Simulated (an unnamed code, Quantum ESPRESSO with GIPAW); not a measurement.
# RbCaH3: NMR parameters from first principles

The task is to compute the NMR parameters of RbCaH3 site by site.

Main program and level: Quantum ESPRESSO with GIPAW 8.0dev (patched build); DFT, PBE, plane-wave PAW (pslibrary 1.0.0 recipes), scalar-relativistic, GIPAW; a patched development version of the program.

This is a report of a sequence of runs, with most program output left out.

## 1. Starting point

The structure is cubic, space group Pm-3m (No. 221). The conventional cell has a = 4.547 Å, b = 4.547 Å, c = 4.547 Å, α = 90.00°, β = 90.00°, γ = 90.00°. Rb has 12 H at 3.22 Å nearest. Ca has 6 H at 2.27 Å nearest. Nearest to H lie 2 Ca at 2.27 Å and 4 Rb at 3.22 Å and 8 H at 3.22 Å. Farther neighbours are not listed.

As a file:

```cif
data_structure
_symmetry_space_group_name_H-M 'P 1'
_symmetry_Int_Tables_number 1
_cell_length_a 4.5470
_cell_length_b 4.5470
_cell_length_c 4.5470
_cell_angle_alpha 90.000
_cell_angle_beta 90.000
_cell_angle_gamma 90.000
_cell_volume 94.01
loop_
_atom_site_label
_atom_site_type_symbol
_atom_site_fract_x
_atom_site_fract_y
_atom_site_fract_z
_atom_site_occupancy
Rb1 Rb 0.00000 0.00000 0.00000 1
Ca2 Ca 0.50000 0.50000 0.50000 1
H3 H 0.50000 0.50000 0.00000 1
H4 H 0.50000 0.00000 0.50000 1
H5 H 0.00000 0.50000 0.50000 1
```

The cell is an entry of the Crystallography Open Database; it need not be the form that is stable at ambient conditions.

A relaxation of the atoms beforehand (Quantum ESPRESSO with GIPAW) moved none by more than 0.003 Å.

## 2. Ground state

First the ground state. The response equations take the occupied wavefunctions as exact, so conv_thr is set much tighter than for an energy. No empty states are asked for: the response is solved without them. The D3 switch adds an energy alone and leaves the states untouched. The mesh has a spacing of 0.28 Å⁻¹ at most. The PAW files were made with ld1.x from the pslibrary 1.0.0 recipes, with GIPAW reconstruction switched on.

Input file scf.in:

```
&control
  calculation = 'scf'
  prefix = 'x'
  outdir = './tmp/'
  pseudo_dir = './'
/
&system
  ibrav = 0
  nat = 5
  ntyp = 3
  ecutwfc = 55
  ecutrho = 330
  nbnd = 11
  vdw_corr = 'grimme-d3'
  dftd3_version = 4
/
&electrons
  conv_thr = 1.0d-10
  mixing_beta = 0.7
  electron_maxstep = 100
/
ATOMIC_SPECIES
  Rb 85.468 Rb.pbe-spn-kjpaw_psl.1.0.0-gipaw.UPF
  Ca 40.078 Ca.pbe-spn-kjpaw_psl.1.0.0-gipaw.UPF
  H 1.008 H.pbe-kjpaw_psl.1.0.0-gipaw.UPF
CELL_PARAMETERS angstrom
  4.54700000 0.00000000 0.00000000
  0.00000000 4.54700000 0.00000000
  0.00000000 0.00000000 4.54700000
ATOMIC_POSITIONS crystal
  Rb 0.00000000 0.00000000 0.00000000
  Ca 0.50000000 0.50000000 0.50000000
  H 0.50000000 0.50000000 0.00000000
  H 0.50000000 0.00000000 0.50000000
  H 0.00000000 0.50000000 0.50000000
K_POINTS automatic
  5 5 5 0 0 0
```

On the command line:

```console
> mpirun -np 2 pw.x -nk 2 -in scf.in > scf.out
```

It converged in 19 cycles to an estimated accuracy of 1e-11 Ry, on 10 irreducible k-points.

## 3. Shieldings

The job finds the current that a weak uniform field induces (applied as a long wave, q_gipaw) and the field that this current makes at each nucleus. On atoms with p or d valence electrons much of the paramagnetic part arises close to the nucleus, where the PAW partial waves rebuild the true states. pawproj makes the reconstruction use the PAW data sets' own projectors.

Input file nmr.in:

```
&inputgipaw
  job = 'nmr'
  prefix = 'x'
  tmp_dir = './tmp/'
  restart_mode = 'from_scratch'
  verbosity = 'low'
  q_gipaw = 0.01
  spline_ps = .true.
  conv_threshold = 1.0d-14
  use_nmr_macroscopic_shape = .true.
  pawproj(1) = .true.
  pawproj(2) = .true.
  pawproj(3) = .true.
/
```

On the command line:

```console
> mpirun -np 2 gipaw.x -nk 2 -in nmr.in > nmr.out
```

The f-sum rule is met to 0.0011 of 23.9 (0.005 %). Converged shieldings require that this miss be small, but a small miss does not prove them.

From the symmetric part of each tensor, with principal values σ11 ≤ σ22 ≤ σ33: σ_iso is their mean, the span is σ33 − σ11 and the skew 3(σ_iso − σ22)/span. (gipaw.x prints an anisotropy in another convention.)

```csv
site,atom no.,atoms in cell,σ_iso (ppm),span (ppm),skew
Rb,1,1,3117,0,-
Ca,2,1,955,0,-
H,3,3,21.46,0.71,-1.00
```

The printed totals hold a macroscopic shape term of 4.4 ppm, which is taken off the shieldings here and below (some reference lines add a sphere's term back, as they say). It is the term of a spherical sample, from the valence susceptibility, a rough estimate, since the susceptibility converges slowly and lacks part of the PAW terms. Differences within the crystal don't depend on it, but shieldings of different compounds can't be compared to better than a few ppm without it.

Rb and Ca sit on cubic site symmetry, where the tensor must be isotropic. An axis of order three or more runs through H, so two principal values coincide and the skew is ±1.

How the isotropic values are made up (ppm). The core part is that of the free atom's core; bare is the current of the smooth valence states; the last two are what the PAW spheres add to the diamagnetic and the paramagnetic current:

```
site    core   bare  reconstruction, dia  reconstruction, para
  Rb  3328.1  111.5                -16.0                -306.6
  Ca  1265.0   69.3                 -4.3                -375.2
   H     0.0   20.5                  1.0                   0.0
```

## 4. Quadrupolar couplings

2H has a quadrupole moment, which couples to the field gradient and broadens the lines. The gradient is a property of the ground-state density and needs no response; it is taken from a second code that counts the whole PAW charge. C_Q = eQV_zz/h, with Q = 0.00285783 barn for 2H.

This step: DFT, PBE, plane-wave PAW, default files (PAW set soft_2), scalar-relativistic, field gradients (unnamed code), on the same atoms.

Input file input.yaml:

```yaml
crystal:
  lattice:
    - [4.547, 0.0, 0.0]
    - [0.0, 4.547, 0.0]
    - [0.0, 0.0, 4.547]
  atoms:
    - { symbol: Rb, position: [0.0, 0.0, 0.0] }
    - { symbol: Ca, position: [0.5, 0.5, 0.5] }
    - { symbol: H, position: [0.5, 0.5, 0.0] }
    - { symbol: H, position: [0.5, 0.0, 0.5] }
    - { symbol: H, position: [0.0, 0.5, 0.5] }
kpoints:
  mp_grid: { grid: [5, 5, 5] }
scf:
  occupations: { method: fixed }
hamiltonian:
  xc: pbe
output:
  forces: false
  stress: false
  efg:
    quadrupole_moments_barn: { Rb: 0.1335, Ca: -0.0408, H: 0.00285783 }
```

On the command line:

```console
> dft run input.yaml --threads 2 --pin off --max-ram 4096MiB --backend cpu --events-out ev --progress --plain --runs-dir out
```

Wall time 2.1 s (2 threads); peak memory 0.32 GiB.

gipaw.x (job efg) gives them too; on PAW files it lacks the augmentation charge of neighbouring atoms. V_zz in 10²¹ V/m²:

| site | unnamed code | gipaw.x | η_Q, first | η_Q, second |
| --- | --- | --- | --- | --- |
| H | 0.394 | 0.194 | 0.00 | 0.00 |

Among gradients over 0.05 the ratio is farthest from one on H, by 51 %; the first column is used below.

## 5. From shieldings to shifts

Covalently bonded atoms count as neighbours within 1.18 times the sum of their radii. Otherwise a cation's neighbours lie within 1.2 times its shortest bond (1.3 for large cations, each anion's radius taken off where they differ), and an anion's are the cations that count it.

```
site  atom no.  atoms in cell     surroundings     bonds (Å)  σ_iso (ppm)  C_Q (MHz)   η_Q
  Rb         1              1            RbH12         3.215         3117       0.00  0.00
  Ca         2              1             CaH6         2.273          955       0.00  0.00
   H         3              3  bound to Ca2Rb4  2.27 to 3.22        21.46      0.027  0.00
```

## 6. Result

Each row names what was changed: another functional shows how far the paramagnetic term hangs on the exchange-correlation form; another cell volume at fixed fractional coordinates shows the pull of bond length.

Changes of σ_iso (ppm) against the run above (PBE, cutoffs 55 and 330 Ry, mesh 5×5×5).

```
           run  f-sum miss     Rb     Ca      H
        revPBE      9.0e-4  +16.9  +15.6  +0.30
        PBEsol      0.0011  -22.0  -20.5  -0.55
volume × 1.040      1.0e-3  +17.2  +11.2  +0.03
```

The largest move is -22.0 ppm, on Rb, from PBEsol.

## 7. A bad input

For contrast, the same job on a spoilt input.

scf.in: that of step 2 with these lines changed.

```diff
@@ -29,3 +29,3 @@
   0.00000000 0.00000000 4.54700000
-ATOMIC_POSITIONS crystal
+ATOMIC_POSITIONS cristal
   Rb 0.00000000 0.00000000 0.00000000
```

On the command line:

```console
> mpirun -np 2 pw.x -nk 2 -in scf.in > scf.out
```

The program stopped with an error: Error in routine read_cards: unknown option for ATOMIC_POSITION: ATOMIC_POSITIONS CRISTAL. The fault: a misspelt option of a card. 

## 8. What came out

```json
{
 "1H shielding without shape term": "21.46 ppm",
 "2H size of C_Q": "0.027 MHz",
 "43Ca shielding without shape term": "955 ppm",
 "87Rb shielding without shape term": "3117 ppm"
}
```

**Reading.** 1H has one site (bound to Ca2Rb4), with isotropic shielding 21.46 ppm (shape term left out). A shift needs a reference, δ = σ_ref − σ, fixed on measured compounds; for 1H of this kind at this level too few were at hand, or they scattered too widely about a line, so none is given. A finer mesh and a higher cutoff were not carried through on these files. The largest change with the functional is 22.0 ppm in absolute shielding; part of that drops out once each functional has its own reference line. The scalar-relativistic files are used with non-relativistic response operators, which weighs most on the heavy atoms' own shieldings. Hydrogen's values are less sure: the bulk susceptibility matters on its narrow scale, and it is treated as a fixed classical nucleus at 0 K. This build of gipaw.x prints that it is not audited and that its numbers are no references by themselves. It also reports spline_ps as false although the input sets it; why was not traced. Without spin-orbit coupling, gradients at and beside the heavy atoms are unsure.

[Logs are printed without paths, hosts, clocks, repeated set-up lines and the standing remarks that a program may print on its own settings, such as how far it seeks lower states.]

[Hosts, paths, dates, database ids (printed as entryN), source tags and the programs' standing remarks are cut or masked in the printed files.]

[Where no reference line passes its bar on scatter, no shift is given, so a measured shift of this compound may stand uncompared.]
